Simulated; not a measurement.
# KBr (Fm-3m): the gap up the ladder of methods, part 2 of 2

What gap does each level of theory give for KBr (Fm-3m), and in what time?

Density functionals, hybrids and G0W0, plane waves, PAW. Known limits of the many-body steps: finite bands, screening cutoff and k mesh; no spin-orbit coupling in G0W0.

So far. Step 7 (PBE0 on the 4×4×4 mesh): Over mesh and listed points the gap is 6.316 eV, direct, at k = Γ. PBE0 against HSE06: 6.316 − 5.603 = +0.713 eV, with the same mesh, files and cutoff, and both edges at the same k points. Step 8 (DDH-PBE0 on the 4×4×4 mesh): Over mesh and listed points the gap is 7.409 eV, direct, at k = Γ. DDH-PBE0 against PBE0: 7.409 − 6.316 = +1.093 eV, with the same mesh, files and cutoff, and both edges at the same k points.

In doubt: masses and optical values from hybrid runs of this build are listed as unsure (step 10), which bears on the screening that GW takes from such a start.

## 9. G0W0@PBE, 4×4×4 mesh, 461 empty bands, screening to 200 eV

G0W0 replaces the xc potential by a self-energy built once from the orbitals of the start. Levels are corrected in the window of bands that the input names, at points of the mesh.

This step: G0W0 on PBE, plane waves, PAW.

input.yaml

```yaml
crystal:
  lattice:
    - [0.0, 3.3, 3.3]
    - [3.3, 0.0, 3.3]
    - [3.3, 3.3, 0.0]
  atoms:
    - { symbol: K, position: [0.0, 0.0, 0.0] }
    - { symbol: Br, position: [0.5, 0.5, 0.5] }
kpoints:
  mp_grid: { grid: [4, 4, 4] }
hamiltonian:
  xc: pbe
scf:
  occupations: { method: fixed }
gw:
  n_empty_bands: 461
  ecut_chi: 200.0
  qp_bands: [v2, c2]
  qp_kpoints: band_edges
  screening: { model: contour_deformation }
```

Command:

```sh
$ dft run input.yaml --threads 3 --pin off --max-ram 92160MiB --backend cuda --events-out ev --progress --plain --runs-dir out --devices 1 --max-vram 13GiB
```

Numbers of over 12 decimals in the logs are rounded to 6 here.

Output:

```text
GPUs: using 1 of 1 available (devices: 1).
[...]
GPU FFT provider: cuFFT
GPU libraries: cuBLAS 13.8.2, cuFFT 12.4.0, cuSOLVER 12.3.4
Crystal: 2 atoms, lattice volume = 71.874 Å³
Basis set: ecut = 420 eV, 1411 PW (Γ)
Bands: 12, of which v1, the nominal top of the filled ones, is band 8 counted from 1 (7 counted from 0)
Symmetry: 48 space group operations
[...]
k-points: 8 of 64
[...]
1    10      8.5566    -4.2302    -3.3657    -8.5939  0.8454     9.5655     9.5546  root
[...]
7     7      0.4832   -18.6170     1.9898   -14.5097  0.8000    -1.7051    -1.6343  root
     7     8      0.5329   -18.5711     1.9615   -14.5149  0.7993    -1.6309    -1.5618  root
     7     9      8.4558    -4.2249    -3.3191    -8.4629  0.8450     9.3840     9.3747  root
     7    10      8.4558    -4.2249    -3.3191    -8.4629  0.8450     9.3840     9.3747  root
[key lines of the parts left out:]
SCF converged after 6 iterations
Free energy (F): -4324.496178 eV
Fermi energy:    1.069751 eV
```

Elapsed: 17 s, on 1 × NVIDIA H100 80GB HBM3 (shared by 6 runs) with 3 threads of AMD EPYC 7R13 (Zen 3), shared host; peak memory 1.4 GiB.

Numbers from this step:

- bands summed: 469
- RPA ε∞ on this mesh (eigenvalues): 2.364, 2.364, 2.364
- plane waves in the screening matrix: 459
- G0W0 gap over the corrected points: 7.050 eV
- k of the valence top: 0, 0, 0
- k of the conduction bottom: 0, 0, 0
- starting gap on the mesh: 4.435 eV
- Z at the valence top: 0.8022
- Z at the conduction bottom: 0.8592
- least direct G0W0 gap over the corrected points: 7.050 eV

Over all 8 irreducible mesh points the G0W0 gap is 7.050 eV, direct, at k = Γ. The PBE gap of this run on the mesh is 4.435 eV. The two states that bound the G0W0 gap lie that far apart at the start, so the correction of the gap is 7.050 − 4.435 = +2.615 eV.

## 10. G0W0@HSE06, 4×4×4 mesh, 214 empty bands, screening to 120 eV

This step: G0W0 on HSE06, plane waves, PAW.

input.yaml: that of step 9 with these lines changed.

```diff
@@ -11,3 +11,3 @@
 hamiltonian:
-  xc: pbe
+  xc: hse06
 scf:
@@ -15,4 +15,4 @@
 gw:
-  n_empty_bands: 461
-  ecut_chi: 200.0
+  n_empty_bands: 214
+  ecut_chi: 120
   qp_bands: [v2, c2]
```

Output:

```text
GPUs: using 1 of 1 available (devices: 1).
[...]
GPU FFT provider: cuFFT
GPU libraries: cuBLAS 13.8.2, cuFFT 12.4.0, cuSOLVER 12.3.4
Crystal: 2 atoms, lattice volume = 71.874 Å³
Basis set: ecut = 420 eV, 1411 PW (Γ)
Bands: 12, of which v1, the nominal top of the filled ones, is band 8 counted from 1 (7 counted from 0)
Symmetry: 48 space group operations
[...]
k-points: 8 of 64
[...]
1     9      7.0824    -4.6295    -2.8718    -8.0849  0.8735     7.6682     7.6660  root
     1    10      8.9845    -3.8918    -3.0090    -7.7028  0.8688     9.7915     9.7865  root
[...]
7     7     -0.4135   -18.6895     1.7722   -15.4971  0.8293    -1.8539    -1.8337  root
     7     8     -0.3523   -18.6409     1.7489   -15.4854  0.8287    -1.7787    -1.7589  root
     7     9      8.8556    -3.9106    -2.9721    -7.6352  0.8684     9.6125     9.6081  root
     7    10      8.8556    -3.9106    -2.9721    -7.6352  0.8684     9.6125     9.6081  root
[key lines of the parts left out:]
Free energy (F): -4327.403765 eV
Fermi energy:    0.209230 eV
```

The job ended after 23 s (1 × NVIDIA H100 80GB HBM3 (shared by 6 runs) with 3 threads; peak memory 1.2 GiB; 19 s of CPU time).

Numbers from this step:

- bands summed: 222
- RPA ε∞ on this mesh (eigenvalues): 2.143, 2.143, 2.143
- plane waves in the screening matrix: 181
- G0W0 gap over the corrected points: 7.480 eV
- k of the valence top: 0, 0, 0
- k of the conduction bottom: 0, 0, 0
- starting gap on the mesh: 5.603 eV
- Z at the valence top: 0.8310
- Z at the conduction bottom: 0.8791
- least direct G0W0 gap over the corrected points: 7.480 eV

Over all 8 irreducible mesh points the G0W0 gap is 7.480 eV, direct, at k = Γ. The HSE06 gap of this run on the mesh is 5.603 eV. The two states that bound the G0W0 gap lie that far apart at the start, so the correction of the gap is 7.480 − 5.603 = +1.877 eV. G0W0@HSE06 against G0W0@PBE with 222 bands (a further run, in the table below): 7.480 − 6.932 = +0.548 eV, with the same mesh, files and cutoffs, and both edges at the same k points.

## 11. G0W0@LDA, 4×4×4 mesh, 214 empty bands, screening to 120 eV

This step: G0W0 on LDA, plane waves, PAW.

input.yaml: that of step 10 with these lines changed.

```diff
@@ -11,3 +11,3 @@
 hamiltonian:
-  xc: hse06
+  xc: lda
 scf:
```

Output:

```text
GPUs: using 1 of 1 available (devices: 1).
[...]
GPU FFT provider: cuFFT
GPU libraries: cuBLAS 13.8.2, cuFFT 12.4.0, cuSOLVER 12.3.4
Crystal: 2 atoms, lattice volume = 71.874 Å³
Basis set: ecut = 420 eV, 1411 PW (Γ)
Bands: 12, of which v1, the nominal top of the filled ones, is band 8 counted from 1 (7 counted from 0)
Symmetry: 48 space group operations
[...]
k-points: 8 of 64
[...]
1    10      7.9922    -4.2170    -3.4525    -9.0493  0.8383     9.3968     9.3721  root
[...]
7     7      0.1706   -18.5460     2.1444   -14.7158  0.7924    -1.5623    -1.5152  root
     7     8      0.2209   -18.4925     2.1145   -14.7149  0.7915    -1.4879    -1.4421  root
     7     9      7.8847    -4.2605    -3.4071    -8.9812  0.8377     9.2206     9.1982  root
     7    10      7.8847    -4.2605    -3.4071    -8.9812  0.8377     9.2206     9.1982  root
[key lines of the parts left out:]
SCF converged after 6 iterations
Free energy (F): -4193.596244 eV
Fermi energy:    0.788131 eV
```

The job ended after 9.4 s (1 × NVIDIA H100 80GB HBM3 (shared by 6 runs) with 3 threads; peak memory 1.1 GiB; 7.1 s of CPU time).

Numbers from this step:

```yaml
bands_summed: 222
rpa_eps_infinity_on_this_mesh_eigenvalues: 2.487, 2.487, 2.487
plane_waves_in_the_screening_matrix: 181
g0w0_gap_over_the_corrected_points: 6.730 eV
k_of_the_valence_top: 0, 0, 0
k_of_the_conduction_bottom: 0, 0, 0
starting_gap_on_the_mesh: 4.030 eV
z_at_the_valence_top: 0.7951
z_at_the_conduction_bottom: 0.8532
least_direct_g0w0_gap_over_the_corrected_points: 6.730 eV
```

Over all 8 irreducible mesh points the G0W0 gap is 6.730 eV, direct, at k = Γ. The LDA gap of this run on the mesh is 4.030 eV. The two states that bound the G0W0 gap lie that far apart at the start, so the correction of the gap is 6.730 − 4.030 = +2.700 eV. G0W0@LDA against G0W0@HSE06 with 222 bands: 6.730 − 7.480 = −0.750 eV, with the same mesh, files and cutoffs, and both edges at the same k points.

## 12. The ladder

Each gap is the least one over the points named; times are wall times on shared hosts, not benchmarks. A G0W0 time includes the run's own self-consistent start. Runs with listed points see these and the mesh alone, so an edge that moves elsewhere is missed. Rows marked * are further runs, not shown as steps, whose inputs differ from the G0W0 step on the same start in the columns given; solver thresholds can differ too.

```tsv
level	mesh	files, cutoff	bands summed, screening	points	gap (eV)	valence top	conduction bottom	least direct gap (eV)	time
LDA	6×6×6	soft_2 PAW, 420 eV	-	mesh and listed points	4.030	Γ	Γ	4.030	6.8 s
PBE	6×6×6	soft_2 PAW, 420 eV	-	mesh and path	4.436	Γ	Γ	4.436	9.4 s
PBE+SOC	6×6×6	soft_2 PAW, 420 eV	-	mesh and listed points	4.275	Γ	Γ	4.275	5.2 s
r2SCAN	6×6×6	soft_2 PAW, 500 eV	-	mesh and listed points	5.077	Γ	Γ	5.077	8.2 s
HSE06	4×4×4	soft_2 PAW, 420 eV	-	mesh and listed points	5.603	Γ	Γ	5.603	14 s
PBE0	4×4×4	soft_2 PAW, 420 eV	-	mesh and listed points	6.316	Γ	Γ	6.316	13 s
DDH-PBE0	4×4×4	soft_2 PAW, 420 eV	-	mesh and listed points	7.409	Γ	Γ	7.409	20 s
G0W0@PBE*	4×4×4	soft_2 PAW, 420 eV	83, 60 eV	all 8 irreducible mesh points	6.659	Γ	Γ	6.659	7.4 s
G0W0@PBE*	4×4×4	soft_2 PAW, 420 eV	222, 120 eV	all 8 irreducible mesh points	6.932	Γ	Γ	6.932	12 s
G0W0@PBE	4×4×4	soft_2 PAW, 420 eV	469, 200 eV	all 8 irreducible mesh points	7.050	Γ	Γ	7.050	17 s
G0W0@HSE06	4×4×4	soft_2 PAW, 420 eV	222, 120 eV	all 8 irreducible mesh points	7.480	Γ	Γ	7.480	23 s
G0W0@LDA	4×4×4	soft_2 PAW, 420 eV	222, 120 eV	all 8 irreducible mesh points	6.730	Γ	Γ	6.730	9.4 s
```

## 13. Results

```yaml
lda_over_mesh_and_listed_points: 4.030 eV
pbe_over_mesh_and_path: 4.436 eV
pbe_soc_over_mesh_and_listed_points: 4.275 eV
r2scan_over_mesh_and_listed_points: 5.077 eV
hse06_over_mesh_and_listed_points: 5.603 eV
pbe0_over_mesh_and_listed_points: 6.316 eV
ddh_pbe0_over_mesh_and_listed_points: 7.409 eV
g0w0_pbe_469_bands_4x4x4_over_all_8_irreducible_mesh_points: 7.050 eV
g0w0_hse06_over_all_8_irreducible_mesh_points: 7.480 eV
g0w0_lda_over_all_8_irreducible_mesh_points: 6.730 eV
known_limits: finite bands, screening cutoff and k mesh; no spin-orbit coupling in G0W0
```

What this shows: The rows run from 4.030 eV (LDA) to 7.480 eV (G0W0@HSE06). They differ in mesh, plane-wave cutoff, bands and screening cutoff of G0W0 and the points over which the gap was sought as well as in level, so only pairs that share these are like for like. PBE against LDA: 4.436 − 4.030 = +0.406 eV, with the same mesh, files and cutoff, and both edges at the same k points. PBE+SOC against PBE: 4.275 − 4.436 = −0.161 eV, with the same mesh, set of files (read in its fully relativistic form for the spin-orbit run) and cutoff, and both edges at the same k points. The spin-orbit run sees mesh and listed points alone, so its gap is an upper bound: the coupling can move an edge off these points, and the change over the zone, its sign included where it is small, is not known. PBE0 against HSE06: 6.316 − 5.603 = +0.713 eV, with the same mesh, files and cutoff, and both edges at the same k points. DDH-PBE0 against PBE0: 7.409 − 6.316 = +1.093 eV, with the same mesh, files and cutoff, and both edges at the same k points. G0W0@HSE06 against G0W0@PBE with 222 bands: 7.480 − 6.932 = +0.548 eV, with the same mesh, files and cutoffs, and both edges at the same k points. G0W0@LDA against G0W0@HSE06 with 222 bands: 6.730 − 7.480 = −0.750 eV, with the same mesh, files and cutoffs, and both edges at the same k points. The dielectric-dependent hybrid took 0.392 of exact exchange, against 0.25 in PBE0. G0W0@PBE (469 bands, 4×4×4) moves the gap of its own start on the mesh by 7.050 − 4.435 = +2.615 eV, between the same two levels. Both edges that PBE shows over mesh and path lie at k points where levels were corrected. Levels at other points were not corrected, so a lower G0W0 gap elsewhere in the zone is not ruled out. G0W0@HSE06 moves the gap of its own start on the mesh by 7.480 − 5.603 = +1.877 eV, between the same two levels. Both edges that HSE06 shows over mesh and listed points lie at k points where levels were corrected. Levels at other points were not corrected, so a lower G0W0 gap elsewhere in the zone is not ruled out. G0W0@LDA moves the gap of its own start on the mesh by 6.730 − 4.030 = +2.700 eV, between the same two levels. Both edges that LDA shows over mesh and listed points lie at k points where levels were corrected. Levels at other points were not corrected, so a lower G0W0 gap elsewhere in the zone is not ruled out. What spin-orbit coupling does to the G0W0 levels was not computed, so no sum with the G0W0 gap is formed. For G0W0@PBE: from 83 bands and 60 eV to 469 bands and 200 eV the gap moves by 7.050 − 6.659 = +0.391 eV (rung by rung 6.659, 6.932, 7.050 eV); bands and screening cutoff rise together, so their parts are not told apart. A line in one over the bands through the two highest rungs gives 7.050 + (7.050 − 6.932) × 222 / (469 − 222) = 7.156 eV, and through the pair below 6.932 + (6.932 − 6.659) × 83 / (222 − 83) = 7.095 eV. The two differ by 0.061 eV, not under the 0.030 eV asked, so the law does not hold well over these rungs and the limit is not known. The other G0W0 rows are shown at one basis each (222 bands), so their distance from the limit is not known here. The G0W0 runs are scalar-relativistic. No pair of G0W0 runs that differ in the mesh alone is shown (4×4×4 is a supercell whose nearest images lie 19 Å apart), so the error from the mesh is not known here. G0W0@PBE runs of this series with other atomic data on the same mesh, not shown as steps, give 6.919 eV (hard PAW, 680 eV, 227 bands, screening to 120 eV; the table's row with the same empty bands and screening cutoff has 6.932 eV); where bands and cutoffs differ too, the part of the files is not isolated.

[Paths, hosts, dates, memory and timing lines, banners, echoed tables and standing remarks are left out of the program output.]

[Logs are printed without paths, hosts, clocks, repeated set-up lines and the standing remarks that a program may print on its own settings, such as how far it seeks lower states.]

[Runs of the session that timed out or met a known fault of the program may be left out.]

[Cells called generated may have been cut or substituted from an entry of the Crystallography Open Database or the Materials Project.]

[Hosts, paths, dates, database ids (printed as entryN), source tags and the programs' standing remarks are cut or masked in the printed files.]

[Where an RPA ε∞ is given, it is that of the G0W0 mesh and is not shown converged in it. Names of k-points follow the symmetry that the program found, which can be lower than the space group named. Band edges on a path are those of the sampled points; other points can move an edge, and change direct to indirect where valleys lie close.]

[Hybrid gaps are those of their k-mesh and are not shown converged in it.]
